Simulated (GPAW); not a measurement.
Records of electronic-structure calculations.

```xyz
10
Lattice="3.910 3.910 0.000 0.000 3.910 3.910 3.910 0.000 3.910" Properties=species:S:1:pos:R:3 pbc="T T T" subject="Near-edge structure at the V L₃ edge of LaVO3 (Pm-3m)" method="X-ray absorption from dipole matrix elements to empty bands, plane-wave PAW LDA+U (and 1 further level or step)" program="GPAW 26.7.0" settings_of_one_run="Hubbard u V: 4 eV, absorber element V, edge L3, core hole XCH, cutoff 500 eV, 6×6×6 k-mesh, smearing width 0.1 eV, collinear spin, charge keyword -1 e, hole distance 5.53 Å, k mesh spectrum 7×7×7, empty bands 94, core width tabulated 0.24 eV, starting moments 0 0 2 -2 0 0 0 0 0 0 μB" cost="5 runs, 45 min in all on 4 MPI ranks of Arm Neoverse N1, shared host (the runs of this entry)" notes="The unit cell’s mesh shows no gap over 0.35 eV. That is right for a metallic compound; for a small-gap or correlated insulator it would be the fault of the functional or of the assumed magnetic order, and the hole would be screened too well. The holes are only 5.5 Å apart, so the shape is probably not converged with cell size; no larger cell was run here. The structure is a published determination, not relaxed." absorber_and_edge="V L₃, atom 3 of the ground-state input (counted from 1)" surroundings="6 O at 1.96 Å (octahedral, site symmetry m-3m)" highest_intensity_below_24_ev="2.9 eV above the zero, height 8.88" photon_energy_of_the_zero_with_the_added_terms="509.7 eV (raw 512.3 eV; uncertain by a few eV)"
La    0.000    0.000    0.000
La    3.910    3.910    3.910
V     1.955    1.955    1.955
V     5.865    5.865    5.865
O     1.955    0.000    1.955
O     1.955    3.910    1.955
O     0.000    1.955    1.955
O     3.910    1.955    1.955
O     1.955    1.955    0.000
O     1.955    1.955    3.910
```

[Logs are printed without paths, hosts, clocks, repeated set-up lines and the standing remarks that a program may print on its own settings, such as how far it seeks lower states.]

[Hosts, paths, dates, database ids (printed as entryN), source tags and the programs' standing remarks are cut or masked in the printed files.]

[Lists of maxima count a maximum above −3 eV only where it reaches 4 % of the highest in the window and stands out from its surroundings by 2 % of it (1.5 % where it reaches 55 %); shoulders and weaker maxima are passed over, and of the rest the first, up to two pre-edge ones and the few strongest are named.]
